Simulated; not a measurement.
## KCaF3, mode at q = (0, -0.5, -0.5) of 95.8i cm⁻¹, pattern of space group no. 127: energy from the parent against largest atomic shift, fitted and tested on a withheld row

System: KCaF3, mode at q = (0, -0.5, -0.5) of 95.8i cm⁻¹, pattern of space group no. 127, 2 K, 2 Ca and 6 F in the cell. Cell as run: a = 4.407, b = 6.232, c = 6.232 Å, angles 90.0, 90.0, 90.0°, 10 atoms. From the study “What KCaF3 (Pm-3m) distorts into”.

Method: DFT PBEsol, scalar-relativistic, plane waves, PAW; PAW set soft_1. Settings shared by all rows: cutoff 420 eV. Of the 4 patterns followed to their end from this parent, this one ends 4.02 meV/atom above the lowest, Imma. Another end point lies within 1 meV/atom; how such a difference moves with mesh and cutoff was not tested. Each path keeps the symmetry of its pattern, so a lower phase may lie along a pattern not tried.

Computed values, one withheld:

| largest atomic shift (Å) | energy from the parent (meV/atom) |
| --- | --- |
| 0 | 0.00 |
| 0.04 | -0.20 |
| 0.08 | -0.81 |
| 0.14 | -2.41 |
| 0.22 | -5.57 |
| 0.32 | -10.32 |
| 0.45 | ? |
| 0.6 | -13.76 |

Q: Fit the rows given and predict the energy from the parent at largest atomic shift = 0.45 Å.

**Law.** Measured from the parent, where it is zero, the energy is expanded in even powers of the amplitude, as for a mode whose two signs are alike. In symbols, E = c2 u² + c4 u⁴ + c6 u⁶, with energy from the parent in meV/atom.

**Fit.** Least squares on 6 rows gives c2 = -128.277, c4 = 275.83 and c6 = -71.3234.

| largest atomic shift (Å) | computed | fit | computed − fit |
| --- | --- | --- | --- |
| 0.04 | -0.20 | -0.205 | 0.005 |
| 0.08 | -0.81 | -0.810 | 0.000 |
| 0.14 | -2.41 | -2.409 | -0.001 |
| 0.22 | -5.57 | -5.571 | 0.001 |
| 0.32 | -10.32 | -10.320 | 0.000 |
| 0.6 | -13.76 | -13.760 | 0.000 |

The quadratic term is negative, so the parent is unstable along this mode; the fit's minimum lies at u = 0.508 Å, 16 meV/atom down.

**Prediction.** At largest atomic shift = 0.45 Å the law predicts -15.258 meV/atom. The computed value is -15.30 meV/atom, 0.042 below the prediction (0.3 % of it). The row lies between fitted rows, so this is an interpolation. The miss is 22 times the rms residual of the fit, 0.002.

Wall times in the study that this comes from, which may hold more runs than are used here (PBEsol, KCaF3, cutoff 420 eV), all on 4 threads of Arm Neoverse V1, shared host:

| run | atoms | k-mesh | q-mesh | runs | wall time |
| --- | --- | --- | --- | --- | --- |
| SCF | 5 | 4×4×4 | – | 1 | 0.7 s |
| cell relaxation | 5 | 6×6×6 | – | 1 | 5 s |
| cell relaxation | 5 | 8×8×8 | – | 1 | 3.1 s |
| DFPT phonons and Raman tensors | 5 | 8×8×8 | – | 1 | 2.8 min |
| DFPT phonons | 5 | 8×8×8 | 4×4×4 | 3 | 12 to 13 min each |
| SCF | 5 | 8×8×8 | – | 2 | 1.6 to 1.9 s each |
| SCF | 10 | 6×6×6 | – | 24 | 3 to 9.4 s each |
| cell relaxation | 10 | 6×6×6 | – | 6 | 11 to 55 s each |
| DFPT phonons | 10 | 6×6×6 | – | 3 | 6.4 to 11 min each |
| SCF | 10 | 6×4×4 | – | 8 | 5.1 to 5.5 s each |

[Hosts, paths, dates, database ids (printed as entryN), source tags and the programs' standing remarks are cut or masked in the printed files.]
